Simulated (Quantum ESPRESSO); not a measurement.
# LiCl: band edges, effective masses and transport, part 2 of 5

How do electrons and holes move in LiCl? Find the band edges, their curvature and the transport coefficients against doping.

Quantum ESPRESSO 7.5; DFT LDA, scalar-relativistic, plane waves, PseudoDojo norm-conserving pseudopotentials.

So far. Step 2 (A first look on a coarse mesh): The cell starts stretched (-3.3 GPa), and the mesh shows a gap of 5.99 eV.

The database entry behind the starting cell differs from later determinations by our own check (0.1 to 0.3 % short, probably kX units), so it need not match the best structure at ambient conditions.

### Step 3. Ground state

The self-consistent density of the unstrained cell, on which its band runs build.

scf.in reads:

```
 &control
    calculation='scf',
    prefix='x',
    outdir='./tmp',
    pseudo_dir='./pseudo',
    tprnfor=.true.,
    tstress=.true.,
 /
 &system
    ibrav=0,
    nat=2,
    ntyp=2,
    ecutwfc=74.0,
    occupations='fixed',
    nbnd=7,
 /
 &electrons
    conv_thr=1.0d-12,
    mixing_beta=0.7,
    electron_maxstep=100,
 /
ATOMIC_SPECIES
 Li      6.9400  Li.upf
 Cl     35.4500  Cl.upf
CELL_PARAMETERS angstrom
     0.000000000    2.564770000    2.564770000
     2.564770000    0.000000000    2.564770000
     2.564770000    2.564770000    0.000000000
ATOMIC_POSITIONS crystal
 Li     0.000000000   0.000000000   0.000000000
 Cl     0.500000000   0.500000000   0.500000000
K_POINTS automatic
 8 8 8 0 0 0
```

The run is started by

```sh
$ OMP_NUM_THREADS=1 mpirun -n 4 pw.x -nk 4 -in scf.in > scf.out
```

The program printed:

```text
[banner, memory and clock lines left out]
Program PWSCF v.7.5

     Message from routine setup:
     using ibrav=0 with symmetry is DISCOURAGED, use correct ibrav instead

     G-vector sticks info

     bravais-lattice index     =            0
     lattice parameter (alat)  =       6.8543  a.u.
     unit-cell volume          =     227.7046 (a.u.)^3
     number of atoms/cell      =            2
     number of atomic types    =            2
     number of electrons       =        10.00
     number of Kohn-Sham states=            7
     kinetic-energy cutoff     =      74.0000  Ry
     charge density cutoff     =     296.0000  Ry
     scf convergence threshold =      1.0E-12
     mixing beta               =       0.7000
     number of iterations used =            8  plain     mixing
     Exchange-correlation= SLA  PW   NOGX NOGC
                           (   1   4   0   0   0   0   0)

     celldm(1)=   6.854287  celldm(2)=   0.000000  celldm(3)=   0.000000
     celldm(4)=   0.000000  celldm(5)=   0.000000  celldm(6)=   0.000000

     crystal axes: (cart. coord. in units of alat)
               a(1) = (   0.000000   0.707107   0.707107 )
               a(2) = (   0.707107   0.000000   0.707107 )
               a(3) = (   0.707107   0.707107   0.000000 )

     reciprocal axes: (cart. coord. in units 2 pi/alat)
               b(1) = ( -0.707107  0.707107  0.707107 )
               b(2) = (  0.707107 -0.707107  0.707107 )
               b(3) = (  0.707107  0.707107 -0.707107 )

     PseudoPot. # 1 for Li read from file:
     ./pseudo/Li.upf
     Pseudo is Norm-conserving, Zval =  3.0
     Using radial grid of 1944 points,  4 beta functions with:
                l(1) =   0
                l(2) =   0
                l(3) =   1
                l(4) =   1

     PseudoPot. # 2 for Cl read from file:
     ./pseudo/Cl.upf
     Pseudo is Norm-conserving + core correction, Zval =  7.0
     Using radial grid of 1016 points,  6 beta functions with:
                l(1) =   0
                l(2) =   0
                l(3) =   1
                l(4) =   1
                l(5) =   2
                l(6) =   2

     atomic species   valence    mass     pseudopotential
     Li                3.00     6.94000     Li( 1.00)
     Cl                7.00    35.45000     Cl( 1.00)

     48 Sym. Ops., with inversion, found

   Cartesian axes

     site n.     atom                  positions (alat units)
         1        Li     tau(   1) = (   0.0000000   0.0000000   0.0000000  )
         2        Cl     tau(   2) = (   0.7071068   0.7071068   0.7071068  )

     number of k points=    29
                       cart. coord. in units 2pi/alat
        k(    1) = (   0.0000000   0.0000000   0.0000000), wk =   0.0039062
        k(    2) = (   0.0883883   0.0883883  -0.0883883), wk =   0.0312500
        k(    3) = (   0.1767767   0.1767767  -0.1767767), wk =   0.0312500
        k(    4) = (   0.2651650   0.2651650  -0.2651650), wk =   0.0312500
        k(    5) = (  -0.3535534  -0.3535534   0.3535534), wk =   0.0156250
        k(    6) = (   0.1767767   0.0000000   0.0000000), wk =   0.0234375
        k(    7) = (   0.2651650   0.0883883  -0.0883883), wk =   0.0937500
        k(    8) = (   0.3535534   0.1767767  -0.1767767), wk =   0.0937500
        k(    9) = (  -0.2651650  -0.4419417   0.4419417), wk =   0.0937500
        k(   10) = (  -0.1767767  -0.3535534   0.3535534), wk =   0.0937500
        k(   11) = (  -0.0883883  -0.2651650   0.2651650), wk =   0.0937500
        k(   12) = (   0.0000000  -0.1767767   0.1767767), wk =   0.0468750
        k(   13) = (   0.3535534   0.0000000   0.0000000), wk =   0.0234375
        k(   14) = (   0.4419417   0.0883883  -0.0883883), wk =   0.0937500
        k(   15) = (  -0.1767767  -0.5303301   0.5303301), wk =   0.0937500
        k(   16) = (  -0.0883883  -0.4419417   0.4419417), wk =   0.0937500
[...]
k(   22) = (   0.3535534   0.1767767   0.0000000), wk =   0.0937500
        k(   23) = (  -0.2651650  -0.4419417   0.6187184), wk =   0.1875000
        k(   24) = (  -0.1767767  -0.3535534   0.5303301), wk =   0.0937500
        k(   25) = (  -0.1767767  -0.5303301   0.7071068), wk =   0.0937500
        k(   26) = (  -0.0883883  -0.4419417   0.6187184), wk =   0.1875000
        k(   27) = (   0.0000000  -0.3535534   0.5303301), wk =   0.0937500
        k(   28) = (  -0.7071068   0.1767767  -0.0000000), wk =   0.0468750
        k(   29) = (  -0.7071068   0.3535534   0.0000000), wk =   0.0234375

     Dense  grid:    19603 G-vectors     FFT dimensions: (  40,  40,  40)

     Initial potential from superposition of free atoms

     starting charge       9.9953, renormalised to      10.0000
     Starting wfcs are    6 randomized atomic wfcs +    1 random wfcs

     per-process dynamical memory:    18.6 Mb

     Self-consistent Calculation

     iteration #  1     ecut=    74.00 Ry     beta= 0.70
     Davidson diagonalization with overlap
     ethr =  1.00E-02,  avg # of iterations =  4.8

     Threshold (ethr) on eigenvalues was too large:
     Diagonalizing with lowered threshold

     Davidson diagonalization with overlap
     ethr =  1.72E-04,  avg # of iterations =  3.9

     total energy              =     -47.30236431 Ry
     estimated scf accuracy    <       0.01644072 Ry

     iteration #  2     ecut=    74.00 Ry     beta= 0.70
     Davidson diagonalization with overlap
     ethr =  1.64E-04,  avg # of iterations =  2.2

     total energy              =     -47.30615136 Ry
     estimated scf accuracy    <       0.00268111 Ry

     iteration #  3     ecut=    74.00 Ry     beta= 0.70
     Davidson diagonalization with overlap
     ethr =  2.68E-05,  avg # of iterations =  2.3

     total energy              =     -47.30669477 Ry
     estimated scf accuracy    <       0.00007016 Ry

     iteration #  4     ecut=    74.00 Ry     beta= 0.70
     Davidson diagonalization with overlap
     ethr =  7.02E-07,  avg # of iterations =  4.0

     total energy              =     -47.30669786 Ry
     estimated scf accuracy    <       0.00000184 Ry

     iteration #  5     ecut=    74.00 Ry     beta= 0.70
     Davidson diagonalization with overlap
     ethr =  1.84E-08,  avg # of iterations =  2.6

     total energy              =     -47.30669856 Ry
     estimated scf accuracy    <       0.00000013 Ry

     iteration #  6     ecut=    74.00 Ry     beta= 0.70
     Davidson diagonalization with overlap
     ethr =  1.29E-09,  avg # of iterations =  2.3

     total energy              =     -47.30669860 Ry
     estimated scf accuracy    <          2.8E-10 Ry

     iteration #  7     ecut=    74.00 Ry     beta= 0.70
     Davidson diagonalization with overlap
     ethr =  2.80E-12,  avg # of iterations =  4.7

     total energy              =     -47.30669860 Ry
     estimated scf accuracy    <          1.9E-10 Ry

     iteration #  8     ecut=    74.00 Ry     beta= 0.70
     Davidson diagonalization with overlap
     ethr =  1.91E-12,  avg # of iterations =  2.0

     total energy              =     -47.30669860 Ry
     estimated scf accuracy    <          9.2E-12 Ry

     iteration #  9     ecut=    74.00 Ry     beta= 0.70
     Davidson diagonalization with overlap
     ethr =  1.00E-13,  avg # of iterations =  2.0

     End of self-consistent calculation

          k = 0.0000 0.0000 0.0000 (  2445 PWs)   bands (ev):

   -40.9780 -11.8889   1.4562   1.4562   1.4562   7.4450  13.0385

          k = 0.0884 0.0884-0.0884 (  2463 PWs)   bands (ev):

   -40.9776 -11.8118   0.9083   1.4144   1.4144   7.9135  12.2615

          k = 0.1768 0.1768-0.1768 (  2451 PWs)   bands (ev):

   -40.9764 -11.6148  -0.1762   1.3194   1.3194   8.3291  12.1119

          k = 0.2652 0.2652-0.2652 (  2455 PWs)   bands (ev):

   -40.9753 -11.4001  -1.0879   1.2317   1.2317   8.0410  10.9091

          k =-0.3536-0.3536 0.3536 (  2452 PWs)   bands (ev):

   -40.9748 -11.3051  -1.4372   1.1973   1.1973   7.8521  10.6041

          k = 0.1768 0.0000 0.0000 (  2469 PWs)   bands (ev):

   -40.9774 -11.7851   0.9635   1.2673   1.2673   8.1671  12.0613

          k = 0.2652 0.0884-0.0884 (  2459 PWs)   bands (ev):

   -40.9765 -11.6251   0.1203   1.1019   1.1689   8.8566  11.3715

          k = 0.3536 0.1768-0.1768 (  2445 PWs)   bands (ev):

   -40.9753 -11.4108  -0.8038   0.9801   1.0141   8.7846  10.6812

          k =-0.2652-0.4419 0.4419 (  2446 PWs)   bands (ev):

   -40.9746 -11.2703  -1.3102   0.7757   1.0478   8.4879  10.4916

          k =-0.1768-0.3536 0.3536 (  2445 PWs)   bands (ev):

   -40.9748 -11.3033  -1.1872   0.6780   1.1839   8.5231  10.7936

          k =-0.0884-0.2652 0.2652 (  2461 PWs)   bands (ev):

   -40.9757 -11.4852  -0.4998   0.7557   1.3499   8.7868  11.3426

          k = 0.0000-0.1768 0.1768 (  2459 PWs)   bands (ev):

   -40.9769 -11.6933   0.3788   1.0459   1.4488   8.4947  11.6089

          k = 0.3536 0.0000 0.0000 (  2429 PWs)   bands (ev):

   -40.9759 -11.5111  -0.1066   0.8465   0.8465   9.6956  10.8463

          k = 0.4419 0.0884-0.0884 (  2446 PWs)   bands (ev):

   -40.9750 -11.3288  -0.7314   0.5583   0.6960   9.6630  10.4443

          k =-0.1768-0.5303 0.5303 (  2437 PWs)   bands (ev):

   -40.9743 -11.1828  -1.1084   0.1177   0.7206   9.2960  10.7454

          k =-0.0884-0.4419 0.4419 (  2441 PWs)   bands (ev):

   -40.9742 -11.1711  -1.0174  -0.2205   0.9093   9.2071  11.1425

          k = 0.0000-0.3536 0.3536 (  2437 PWs)   bands (ev):

[...]
k = 0.5303-0.0000 0.0000 (  2450 PWs)   bands (ev):

[...]
k =-0.0884-0.6187 0.6187 (  2442 PWs)   bands (ev):

[...]
k = 0.0000-0.5303 0.5303 (  2440 PWs)   bands (ev):

[...]
k =-0.7071 0.0000 0.0000 (  2450 PWs)   bands (ev):

[...]
k = 0.3536 0.1768 0.0000 (  2456 PWs)   bands (ev):

   -40.9756 -11.4527  -0.3900   0.5616   1.1117   9.5672  10.9190

          k =-0.2652-0.4419 0.6187 (  2447 PWs)   bands (ev):

   -40.9747 -11.2672  -0.9279   0.2021   0.9521   9.5057  10.5059

          k =-0.1768-0.3536 0.5303 (  2448 PWs)   bands (ev):

   -40.9743 -11.1860  -1.1646   0.1024   0.8614   9.3265  10.4566

          k =-0.1768-0.5303 0.7071 (  2435 PWs)   bands (ev):

   -40.9743 -11.1797  -1.0420   0.1328   0.5700   9.7571  10.3156

          k =-0.0884-0.4419 0.6187 (  2440 PWs)   bands (ev):

   -40.9739 -11.0962  -1.0301  -0.3457   0.5300   9.7954  11.0212

          k = 0.0000-0.3536 0.5303 (  2450 PWs)   bands (ev):

   -40.9741 -11.1343  -0.7913  -0.5477   0.7084   9.8812  11.0132

          k =-0.7071 0.1768-0.0000 (  2444 PWs)   bands (ev):

   -40.9738 -11.0548  -1.3202  -0.0318   0.3427   9.5175  10.0829

          k =-0.7071 0.3536 0.0000 (  2468 PWs)   bands (ev):

   -40.9738 -11.0596  -0.7397  -0.7397   0.3661  10.7237  11.2295

     highest occupied, lowest unoccupied level (ev):     1.4562    7.4450

!    total energy              =     -47.30669860 Ry
     estimated scf accuracy    <          4.4E-13 Ry

     The total energy is the sum of the following terms:
     one-electron contribution =     -10.48823431 Ry
     hartree contribution      =       7.49969835 Ry
     xc contribution           =     -12.16329917 Ry
     ewald contribution        =     -32.15486348 Ry

     convergence has been achieved in   9 iterations

     Forces acting on atoms (cartesian axes, Ry/au):

     atom    1 type  1   force =    -0.00000000   -0.00000000    0.00000000
     atom    2 type  2   force =     0.00000000    0.00000000   -0.00000000

     Total force =     0.000000     Total SCF correction =     0.000000

     Computing stress (Cartesian axis) and pressure

          total   stress  (Ry/bohr**3)                   (kbar)     P=      -32.51
  -0.00022099   0.00000000  -0.00000000          -32.51        0.00       -0.00
   0.00000000  -0.00022099   0.00000000            0.00      -32.51        0.00
  -0.00000000  -0.00000000  -0.00022099           -0.00       -0.00      -32.51

     XML data file, charge density, pseudopotentials, collected wavefunctions
```

Run time: 4.4 s. Hardware: 4 MPI ranks of Intel Xeon Platinum 8259CL at 2.50GHz (Skylake/Cascade Lake), shared host; peak memory 0.08 GiB; 17 s of CPU time.

Numbers from this step:

```yaml
free_energy: -643.6404 eV
energy_per_atom: -321.8202 eV
pressure: -3.251 GPa
gap_on_the_ground_state_mesh: 5.989 eV
```

At this level the gap is 5.99 eV on the k-mesh of the self-consistent run, which can miss the band edges.

### Step 4. Band mesh and path

A mesh of 22×22×22 points at fixed density shows where the extrema lie and feeds the interpolation.

nscf.in reads:

```
 &control
  verbosity = 'high'
    calculation='nscf',
    prefix='x',
    outdir='./tmp',
    pseudo_dir='./pseudo',
 /
 &system
  nbnd = 13
    ibrav=0,
    nat=2,
    ntyp=2,
    ecutwfc=74.0,
    occupations='fixed',
 /
 &electrons
  diago_full_acc = .true.
  diago_thr_init = 1.0d-9
    conv_thr=1.0d-12,
    mixing_beta=0.7,
    electron_maxstep=100,
 /
ATOMIC_SPECIES
 Li      6.9400  Li.upf
 Cl     35.4500  Cl.upf
CELL_PARAMETERS angstrom
     0.000000000    2.564770000    2.564770000
     2.564770000    0.000000000    2.564770000
     2.564770000    2.564770000    0.000000000
ATOMIC_POSITIONS crystal
 Li     0.000000000   0.000000000   0.000000000
 Cl     0.500000000   0.500000000   0.500000000
K_POINTS automatic
 22 22 22 0 0 0
```

The run is started by

```sh
$ OMP_NUM_THREADS=1 mpirun -n 4 pw.x -nk 4 -in nscf.in > nscf.out
```

The program printed:

```text
[banner, memory and clock lines left out]
Program PWSCF v.7.5

     Atomic positions and unit cell read from directory:
     ./tmp/x.save/

     Message from routine setup:
     using ibrav=0 with symmetry is DISCOURAGED, use correct ibrav instead

     G-vector sticks info

     bravais-lattice index     =            0
     lattice parameter (alat)  =       6.8543  a.u.
     unit-cell volume          =     227.7046 (a.u.)^3
     number of atoms/cell      =            2
     number of atomic types    =            2
     number of electrons       =        10.00
     number of Kohn-Sham states=           13
     kinetic-energy cutoff     =      74.0000  Ry
     charge density cutoff     =     296.0000  Ry
     Exchange-correlation= SLA  PW   NOGX NOGC
                           (   1   4   0   0   0   0   0)

     celldm(1)=   6.854287  celldm(2)=   0.000000  celldm(3)=   0.000000
     celldm(4)=   0.000000  celldm(5)=   0.000000  celldm(6)=   0.000000

     crystal axes: (cart. coord. in units of alat)
               a(1) = (   0.000000   0.707107   0.707107 )
               a(2) = (   0.707107   0.000000   0.707107 )
               a(3) = (   0.707107   0.707107   0.000000 )

     reciprocal axes: (cart. coord. in units 2 pi/alat)
               b(1) = ( -0.707107  0.707107  0.707107 )
               b(2) = (  0.707107 -0.707107  0.707107 )
               b(3) = (  0.707107  0.707107 -0.707107 )

     PseudoPot. # 1 for Li read from file:
     ./pseudo/Li.upf
     Pseudo is Norm-conserving, Zval =  3.0
     Using radial grid of 1944 points,  4 beta functions with:
                l(1) =   0
                l(2) =   0
                l(3) =   1
                l(4) =   1

     PseudoPot. # 2 for Cl read from file:
     ./pseudo/Cl.upf
     Pseudo is Norm-conserving + core correction, Zval =  7.0
     Using radial grid of 1016 points,  6 beta functions with:
                l(1) =   0
                l(2) =   0
                l(3) =   1
                l(4) =   1
                l(5) =   2
                l(6) =   2

     atomic species   valence    mass     pseudopotential
     Li                3.00     6.94000     Li( 1.00)
     Cl                7.00    35.45000     Cl( 1.00)

     48 Sym. Ops., with inversion, found

   Cartesian axes

     site n.     atom                  positions (alat units)
         1        Li     tau(   1) = (   0.0000000   0.0000000   0.0000000  )
         2        Cl     tau(   2) = (   0.7071068   0.7071068   0.7071068  )

   Crystallographic axes

     site n.     atom                  positions (cryst. coord.)
         1        Li     tau(   1) = (  0.0000000  0.0000000  0.0000000  )
         2        Cl     tau(   2) = (  0.5000000  0.5000000  0.5000000  )

     number of k points=   328
                       cart. coord. in units 2pi/alat
        k(    1) = (   0.0000000   0.0000000   0.0000000), wk =   0.0001878
        k(    2) = (   0.0321412   0.0321412  -0.0321412), wk =   0.0015026
        k(    3) = (   0.0642824   0.0642824  -0.0642824), wk =   0.0015026
        k(    4) = (   0.0964237   0.0964237  -0.0964237), wk =   0.0015026
        k(    5) = (   0.1285649   0.1285649  -0.1285649), wk =   0.0015026
        k(    6) = (   0.1607061   0.1607061  -0.1607061), wk =   0.0015026
        [...]

                       cryst. coord.
        k(    1) = (   0.0000000   0.0000000   0.0000000), wk =   0.0001878
        k(    2) = (   0.0000000   0.0000000   0.0454545), wk =   0.0015026
        k(    3) = (   0.0000000   0.0000000   0.0909091), wk =   0.0015026
        k(    4) = (  -0.0000000  -0.0000000   0.1363636), wk =   0.0015026
        k(    5) = (   0.0000000   0.0000000   0.1818182), wk =   0.0015026
        k(    6) = (  -0.0000000  -0.0000000   0.2272727), wk =   0.0015026
        [...]

     Dense  grid:    19603 G-vectors     FFT dimensions: (  40,  40,  40)

     Dynamical RAM for                 wfc:       0.49 MB

     Dynamical RAM for     wfc (w. buffer):       0.49 MB

     Dynamical RAM for           str. fact:       0.60 MB

     Dynamical RAM for           local pot:       0.00 MB

     Dynamical RAM for          nlocal pot:       0.97 MB

     Dynamical RAM for                qrad:       2.76 MB

     Dynamical RAM for          rho,v,vnew:       2.36 MB

     Dynamical RAM for           G-vectors:       1.27 MB

     Dynamical RAM for          h,s,v(r/c):       0.03 MB

     Dynamical RAM for          <psi|beta>:       0.01 MB

     Dynamical RAM for                 psi:       0.97 MB

     Dynamical RAM for                hpsi:       0.97 MB

     Dynamical RAM for      wfcinit/wfcrot:       0.98 MB

     The potential is recalculated from file :
     ./tmp/x.save/charge-density

     Starting wfcs are    6 randomized atomic wfcs +    7 random wfcs

     Band Structure Calculation
     Davidson diagonalization with overlap

     Computing kpt #:     1  of    82 on this pool

     Computing kpt #:     2  of    82 on this pool

     Computing kpt #:     3  of    82 on this pool

     Computing kpt #:     4  of    82 on this pool

     Computing kpt #:     5  of    82 on this pool

     Computing kpt #:     6  of    82 on this pool

     Computing kpt #:     7  of    82 on this pool

     Computing kpt #:     8  of    82 on this pool

     Computing kpt #:     9  of    82 on this pool

     Computing kpt #:    10  of    82 on this pool

     Computing kpt #:    11  of    82 on this pool

     Computing kpt #:    12  of    82 on this pool

     Computing kpt #:    13  of    82 on this pool

     Computing kpt #:    14  of    82 on this pool

     Computing kpt #:    15  of    82 on this pool

     Computing kpt #:    16  of    82 on this pool

[...]
Computing kpt #:    75  of    82 on this pool

     Computing kpt #:    76  of    82 on this pool

     Computing kpt #:    77  of    82 on this pool

     Computing kpt #:    78  of    82 on this pool

     Computing kpt #:    79  of    82 on this pool

     Computing kpt #:    80  of    82 on this pool

     Computing kpt #:    81  of    82 on this pool

     Computing kpt #:    82  of    82 on this pool

     ethr =  1.00E-09,  avg # of iterations = 34.4

     End of band structure calculation

          k = 0.0000 0.0000 0.0000 (  2445 PWs)   bands (ev):

   -40.9780 -11.8890   1.4562   1.4562   1.4562   7.4450  13.0385  13.0385
    13.0385  15.5852  15.5852  15.5852  15.6615

          k = 0.0321 0.0321-0.0321 (  2433 PWs)   bands (ev):

   -40.9780 -11.8784   1.3749   1.4503   1.4503   7.5202  12.8795  13.0558
    13.0558  14.8979  14.8979  15.6879  16.4480

          k = 0.0643 0.0643-0.0643 (  2454 PWs)   bands (ev):

   -40.9778 -11.8474   1.1487   1.4334   1.4334   7.7204  12.5290  13.0538
    13.0538  14.3523  14.3523  15.8953  17.3435

          k = 0.0964 0.0964-0.0964 (  2463 PWs)   bands (ev):

   -40.9775 -11.7977   0.8186   1.4071   1.4071   7.9788  12.1842  12.8573
    12.8573  14.1677  14.1677  16.1072  18.2981

     [... levels at further points cut ...]
          k =-0.7071 0.3214-0.0000 (  2460 PWs)   bands (ev):

   -40.9738 -11.0594  -0.8648  -0.6095   0.3652  10.5633  11.2813  11.4181
    11.8521  16.6837  17.3108  19.3885  20.1574

     highest occupied, lowest unoccupied level (ev):     1.4601    7.4450

     XML data file, pseudopotentials, collected wavefunctions
```

The job ended after 34 s (4 MPI ranks; peak memory 0.08 GiB).

This step gave:

* gap on the band mesh: 5.985 eV

(Continued in part 3 of 5.)

[Launcher and loader lines and one remark on files are left out of these logs.]

[Logs are printed without paths, hosts, clocks, repeated set-up lines and the standing remarks that a program may print on its own settings, such as how far it seeks lower states.]

[Hosts, paths, dates, database ids (printed as entryN), source tags and the programs' standing remarks are cut or masked in the printed files.]
